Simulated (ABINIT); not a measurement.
## Converging GW for SiC (F-43m) in ABINIT

Wanted: a converged G0W0 gap of SiC (F-43m), or an estimate of the limit.

Method: PBE and many-body steps on it, plane waves, in ABINIT 10.8.3.

This is a report of a sequence of runs, with most program output left out.

### Step 1. Starting point

The structure is cubic, space group F-43m (No. 216). The conventional cell has a = 4.358 Å, b = 4.358 Å, c = 4.358 Å, α = 90.00°, β = 90.00°, γ = 90.00°. Nearest to Si lie 4 C at 1.89 Å. Nearest to C lie 4 Si at 1.89 Å. Farther neighbours are not listed.

The cell and positions come from the Crystallography Open Database and are kept as given unless a step says otherwise.

### Step 2. Empty states on the mesh, 6×6×6 mesh, 537 bands

This step: ABINIT 10.8.3; DFT, PBE, plane waves, norm-conserving pseudopotentials.

The sums over transitions need many empty states on a uniform mesh; this step solves for them.

File run.abi:

```
acell 3*1.0 Angstrom
rprim 
  -0.000000000000 2.179000000000 2.179000000000
  2.179000000000 -0.000000000000 2.179000000000
  2.179000000000 2.179000000000 -0.000000000000
ntypat 2
znucl 14 6
natom 2
typat 1 2
xred 
  0.000000000000 0.000000000000 0.000000000000
  0.250000000000 0.250000000000 0.250000000000
pp_dirpath "pseudos"
pseudos "Si.upf, C.upf"
ecut 37
ngkpt 6 6 6
nshiftk 1
shiftk 0 0 0
kptopt 1
chksymbreak 0
irdden 1
istwfk *1
nband 537
prtvol 0
optdriver 6
gwr_task "HDIAGO"
paral_kgb 0
occopt 1
indata_prefix "in"
outdata_prefix "out"
tmpdata_prefix "tmp"
```

Run with:

```bash
$ OMP_NUM_THREADS=1 mpirun -n 4 abinit run.abi > log
```

Run time: 17 s. Hardware: 4 MPI ranks of Arm Neoverse V1, shared host; peak memory 0.77 GiB.

This step gave:

```
gap                                                           : 1.361 eV
k of the valence top                                          : 0, 0, 0
k of the conduction bottom                                    : 0.5, 0.5, 0
least direct gap                                              : 4.553 eV
k points computed                                             : 16
lowest point of the top converged band, above the valence top : 453.3667 eV
```

On this mesh the gap is 1.361 eV.

The density comes from a self-consistent run that is not shown.

### Step 3. Screening, 6×6×6 mesh, 108 bands, screening to 203.5 eV

The RPA dielectric matrix is built and inverted for each q.

This step: RPA screening on PBE, plane waves, norm-conserving pseudopotentials.

Edit run.abi of step 2 so:

```diff
@@ -20,10 +20,11 @@
 chksymbreak 0
-irdden 1
 istwfk *1
-nband 537
-prtvol 0
-optdriver 6
-gwr_task "HDIAGO"
-paral_kgb 0
 occopt 1
+irdwfk 1
+optdriver 3
+nband 108
+ecuteps 7.48
+inclvkb 2
+awtr 1
+symchi 1
 indata_prefix "in"
```

It took 42 s on 4 MPI ranks; peak memory 0.78 GiB; 2.8 min of CPU time.

This step gave:

| Item | Value |
| --- | --- |
| ε∞ with local fields, on this mesh, along the program's q direction | 7.084 |
| the same without local fields | 7.744 |
| plasma frequency | 23.09 eV |
| plane waves in the screening matrix | 137 |

Local fields lower ε∞ by 9 %.

### Step 4. 108 bands, 203.5 eV

The self-energy is evaluated for the states that the input lists, and the levels follow from it, in one-shot runs by the linearised quasiparticle equation.

This step: G0W0 on PBE, plane waves, norm-conserving pseudopotentials.

Edit run.abi of step 3 so:

```diff
@@ -23,8 +23,19 @@
 irdwfk 1
-optdriver 3
+optdriver 4
 nband 108
+gwcalctyp 0
+ecutsigx 37
+symsigma 1
+nkptgw 3
+kptgw 
+  0.0000000000 0.0000000000 0.0000000000
+  0.5000000000 0.5000000000 0.0000000000
+  0.5000000000 0.0000000000 0.0000000000
+bdgw 
+  2 8
+  3 6
+  3 7
 ecuteps 7.48
-inclvkb 2
-awtr 1
-symchi 1
+irdscr 1
+ppmodel 1
 indata_prefix "in"
```

It took 13 s on 4 MPI ranks; peak memory 0.79 GiB; 54 s of CPU time.

Numbers from this step:

```yaml
g0w0_gap_on_the_points_computed: 2.084 eV
starting_gap_on_the_mesh: 1.361 eV
k_of_the_valence_top: 0, 0, 0
k_of_the_conduction_bottom: 0.5, 0.5, 0
z_at_the_valence_top: 0.793
z_at_the_conduction_bottom: 0.82
least_direct_g0w0_gap_on_the_computed_points: 5.585 eV
```

The gap on the mesh goes from 1.36 eV to 2.08 eV, a correction of +0.72 eV.

### Step 5. Screening, 6×6×6 mesh, 162 bands, screening to 269.4 eV

This step: RPA screening on PBE, plane waves, norm-conserving pseudopotentials.

Edit run.abi of step 4 so:

```diff
@@ -23,19 +23,8 @@
 irdwfk 1
-optdriver 4
-nband 108
-gwcalctyp 0
-ecutsigx 37
-symsigma 1
-nkptgw 3
-kptgw 
-  0.0000000000 0.0000000000 0.0000000000
-  0.5000000000 0.5000000000 0.0000000000
-  0.5000000000 0.0000000000 0.0000000000
-bdgw 
-  2 8
-  3 6
-  3 7
-ecuteps 7.48
-irdscr 1
-ppmodel 1
+optdriver 3
+nband 162
+ecuteps 9.9
+inclvkb 2
+awtr 1
+symchi 1
 indata_prefix "in"
```

It took 72 s on 4 MPI ranks; peak memory 1 GiB.

This step gave:

```
ε∞ with local fields, on this mesh, along the program's q direction : 7.083
the same without local fields                                       : 7.744
plasma frequency                                                    : 23.09 eV
plane waves in the screening matrix                                 : 181
```

### Step 6. 162 bands, 269.4 eV

This step: G0W0 on PBE, plane waves, norm-conserving pseudopotentials.

Edit run.abi of step 5 so:

```diff
@@ -23,8 +23,19 @@
 irdwfk 1
-optdriver 3
+optdriver 4
 nband 162
+gwcalctyp 0
+ecutsigx 37
+symsigma 1
+nkptgw 3
+kptgw 
+  0.0000000000 0.0000000000 0.0000000000
+  0.5000000000 0.5000000000 0.0000000000
+  0.5000000000 0.0000000000 0.0000000000
+bdgw 
+  2 8
+  3 6
+  3 7
 ecuteps 9.9
-inclvkb 2
-awtr 1
-symchi 1
+irdscr 1
+ppmodel 1
 indata_prefix "in"
```

Run time: 31 s. Hardware: 4 MPI ranks; peak memory 1.1 GiB; 2.1 min of CPU time.

Numbers from this step:

```yaml
g0w0_gap_on_the_points_computed: 2.124 eV
starting_gap_on_the_mesh: 1.361 eV
k_of_the_valence_top: 0, 0, 0
k_of_the_conduction_bottom: 0.5, 0.5, 0
z_at_the_valence_top: 0.792
z_at_the_conduction_bottom: 0.82
least_direct_g0w0_gap_on_the_computed_points: 5.606 eV
```

Against G0W0 in ABINIT (6×6×6 mesh, 108 bands, screening to 203.5 eV, Godby-Needs plasmon pole), the gap moves by +0.040 eV.

### Step 7. Screening, 6×6×6 mesh, 248 bands, screening to 359.2 eV

This step: RPA screening on PBE, plane waves, norm-conserving pseudopotentials.

Edit run.abi of step 6 so:

```diff
@@ -23,19 +23,8 @@
 irdwfk 1
-optdriver 4
-nband 162
-gwcalctyp 0
-ecutsigx 37
-symsigma 1
-nkptgw 3
-kptgw 
-  0.0000000000 0.0000000000 0.0000000000
-  0.5000000000 0.5000000000 0.0000000000
-  0.5000000000 0.0000000000 0.0000000000
-bdgw 
-  2 8
-  3 6
-  3 7
-ecuteps 9.9
-irdscr 1
-ppmodel 1
+optdriver 3
+nband 248
+ecuteps 13.2
+inclvkb 2
+awtr 1
+symchi 1
 indata_prefix "in"
```

The job ended after 2.6 min (4 MPI ranks; peak memory 1.6 GiB).

This step gave:

```
ε∞ with local fields, on this mesh, along the program's q direction : 7.082
the same without local fields                                       : 7.744
plasma frequency                                                    : 23.09 eV
plane waves in the screening matrix                                 : 331
```

### Step 8. 248 bands, 359.2 eV

This step: G0W0 on PBE, plane waves, norm-conserving pseudopotentials.

Edit run.abi of step 7 so:

```diff
@@ -23,8 +23,19 @@
 irdwfk 1
-optdriver 3
+optdriver 4
 nband 248
+gwcalctyp 0
+ecutsigx 37
+symsigma 1
+nkptgw 3
+kptgw 
+  0.0000000000 0.0000000000 0.0000000000
+  0.5000000000 0.5000000000 0.0000000000
+  0.5000000000 0.0000000000 0.0000000000
+bdgw 
+  2 8
+  3 6
+  3 7
 ecuteps 13.2
-inclvkb 2
-awtr 1
-symchi 1
+irdscr 1
+ppmodel 1
 indata_prefix "in"
```

Elapsed: 2.1 min, on 4 MPI ranks; peak memory 1.8 GiB; 8.4 min of CPU time.

This step gave:

| Item | Value |
| --- | --- |
| G0W0 gap on the points computed | 2.157 eV |
| starting gap on the mesh | 1.361 eV |
| k of the valence top | 0, 0, 0 |
| k of the conduction bottom | 0.5, 0.5, 0 |
| least direct G0W0 gap on the computed points | 5.623 eV |

Against G0W0 in ABINIT (6×6×6 mesh, 162 bands, screening to 269.4 eV, Godby-Needs plasmon pole), the gap moves by +0.033 eV.

### Step 9. Screening, 6×6×6 mesh, 365 bands, screening to 466.9 eV

This step: RPA screening on PBE, plane waves, norm-conserving pseudopotentials.

Edit run.abi of step 8 so:

```diff
@@ -23,19 +23,8 @@
 irdwfk 1
-optdriver 4
-nband 248
-gwcalctyp 0
-ecutsigx 37
-symsigma 1
-nkptgw 3
-kptgw 
-  0.0000000000 0.0000000000 0.0000000000
-  0.5000000000 0.5000000000 0.0000000000
-  0.5000000000 0.0000000000 0.0000000000
-bdgw 
-  2 8
-  3 6
-  3 7
-ecuteps 13.2
-irdscr 1
-ppmodel 1
+optdriver 3
+nband 365
+ecuteps 17.16
+inclvkb 2
+awtr 1
+symchi 1
 indata_prefix "in"
```

It took 7.5 min on 4 MPI ranks; peak memory 2.7 GiB; 30 min of CPU time.

This step gave:

```yaml
eps_infinity_with_local_fields_on_this_mesh_along_the_program_s_q_direction: 7.082
the_same_without_local_fields: 7.744
plasma_frequency: 23.09 eV
plane_waves_in_the_screening_matrix: 459
```

### Step 10. 365 bands, 466.9 eV

This step: G0W0 on PBE, plane waves, norm-conserving pseudopotentials.

Edit run.abi of step 9 so:

```diff
@@ -23,8 +23,19 @@
 irdwfk 1
-optdriver 3
+optdriver 4
 nband 365
+gwcalctyp 0
+ecutsigx 37
+symsigma 1
+nkptgw 3
+kptgw 
+  0.0000000000 0.0000000000 0.0000000000
+  0.5000000000 0.5000000000 0.0000000000
+  0.5000000000 0.0000000000 0.0000000000
+bdgw 
+  2 8
+  3 6
+  3 7
 ecuteps 17.16
-inclvkb 2
-awtr 1
-symchi 1
+irdscr 1
+ppmodel 1
 indata_prefix "in"
```

It took 5.9 min on 4 MPI ranks; peak memory 3 GiB; 24 min of CPU time.

This step gave:

* G0W0 gap on the points computed: 2.173 eV
* starting gap on the mesh: 1.361 eV
* k of the valence top: 0, 0, 0
* k of the conduction bottom: 0.5, 0.5, 0
* least direct G0W0 gap on the computed points: 5.633 eV

Against G0W0 in ABINIT (6×6×6 mesh, 248 bands, screening to 359.2 eV, Godby-Needs plasmon pole), the gap moves by +0.016 eV.

### Step 11. Screening, 6×6×6 mesh, 529 bands, screening to 598.7 eV

This step: RPA screening on PBE, plane waves, norm-conserving pseudopotentials.

Edit run.abi of step 10 so:

```diff
@@ -23,19 +23,8 @@
 irdwfk 1
-optdriver 4
-nband 365
-gwcalctyp 0
-ecutsigx 37
-symsigma 1
-nkptgw 3
-kptgw 
-  0.0000000000 0.0000000000 0.0000000000
-  0.5000000000 0.5000000000 0.0000000000
-  0.5000000000 0.0000000000 0.0000000000
-bdgw 
-  2 8
-  3 6
-  3 7
-ecuteps 17.16
-irdscr 1
-ppmodel 1
+optdriver 3
+nband 529
+ecuteps 22
+inclvkb 2
+awtr 1
+symchi 1
 indata_prefix "in"
```

It took 20 min on 4 MPI ranks; peak memory 4 GiB; 81 min of CPU time.

This step gave:

```yaml
eps_infinity_with_local_fields_on_this_mesh_along_the_program_s_q_direction: 7.082
the_same_without_local_fields: 7.744
plasma_frequency: 23.09 eV
plane_waves_in_the_screening_matrix: 701
```

### Step 12. 529 bands, 598.7 eV

This step: G0W0 on PBE, plane waves, norm-conserving pseudopotentials.

Edit run.abi of step 11 so:

```diff
@@ -23,8 +23,19 @@
 irdwfk 1
-optdriver 3
+optdriver 4
 nband 529
+gwcalctyp 0
+ecutsigx 37
+symsigma 1
+nkptgw 3
+kptgw 
+  0.0000000000 0.0000000000 0.0000000000
+  0.5000000000 0.5000000000 0.0000000000
+  0.5000000000 0.0000000000 0.0000000000
+bdgw 
+  2 8
+  3 6
+  3 7
 ecuteps 22
-inclvkb 2
-awtr 1
-symchi 1
+irdscr 1
+ppmodel 1
 indata_prefix "in"
```

Elapsed: 19 min, on 4 MPI ranks; peak memory 5 GiB.

This step gave:

```
G0W0 gap on the points computed              : 2.182 eV
starting gap on the mesh                     : 1.361 eV
k of the valence top                         : 0, 0, 0
k of the conduction bottom                   : 0.5, 0.5, 0
least direct G0W0 gap on the computed points : 5.638 eV
```

Against G0W0 in ABINIT (6×6×6 mesh, 365 bands, screening to 466.9 eV, Godby-Needs plasmon pole), the gap moves by +0.009 eV.

### Step 13. Side by side

Times are wall times on 4 MPI ranks of Arm Neoverse V1, shared host, good to a factor of about two. A run's time includes the screening step that it read.

| run | mesh | bands | screening cutoff (eV) | DFT gap (eV) | gap on the mesh (eV) | direct (eV) | ε∞ used | time |
| --- | --- | --- | --- | --- | --- | --- | --- | --- |
| 108 bands, 203.5 eV | 6×6×6 | 108 | 203.5 | 1.361 | 2.084 | 5.585 | 7.08 | 56 s |
| 162 bands, 269.4 eV | 6×6×6 | 162 | 269.4 | 1.361 | 2.124 | 5.606 | 7.08 | 1.7 min |
| 248 bands, 359.2 eV | 6×6×6 | 248 | 359.2 | 1.361 | 2.157 | 5.623 | 7.08 | 4.7 min |
| 365 bands, 466.9 eV | 6×6×6 | 365 | 466.9 | 1.361 | 2.173 | 5.633 | 7.08 | 13 min |
| 529 bands, 598.7 eV | 6×6×6 | 529 | 598.7 | 1.361 | 2.182 | 5.638 | 7.08 | 40 min |

### Step 14. What came out

| Item | Value |
| --- | --- |
| 108 bands, 203.5 eV | 2.084 eV |
| 162 bands, 269.4 eV | 2.124 eV |
| 248 bands, 359.2 eV | 2.157 eV |
| 365 bands, 466.9 eV | 2.173 eV |
| 529 bands, 598.7 eV | 2.182 eV |
| known limits | not at the basis limit |

**Reading.** From the first rung to the last the gap moves by +0.10 eV for 43 times the time. In the G0W0 runs levels were corrected at 3 k points alone, so a gap called «on the mesh» is the least over those, and an edge elsewhere would be missed.

[Paths, hosts, dates, memory and timing lines, banners, echoed tables and standing remarks are left out of the program output.]

[Logs are printed without paths, hosts, clocks, repeated set-up lines and the standing remarks that a program may print on its own settings, such as how far it seeks lower states.]

[Runs of the session that timed out or met a known fault of the program may be left out.]

[Hosts, paths, dates, database ids (printed as entryN), source tags and the programs' standing remarks are cut or masked in the printed files.]

[G0W0 gaps are taken among the corrected bands and points alone; a level outside them can change the order at an edge.]

[Where the unnamed code stands beside ABINIT at settings called matched, ABINIT's density can come from a denser mesh and the files from another edition; pairs whose starting gaps differed by over 0.03 eV were left out, so agreement reads better than it is.]
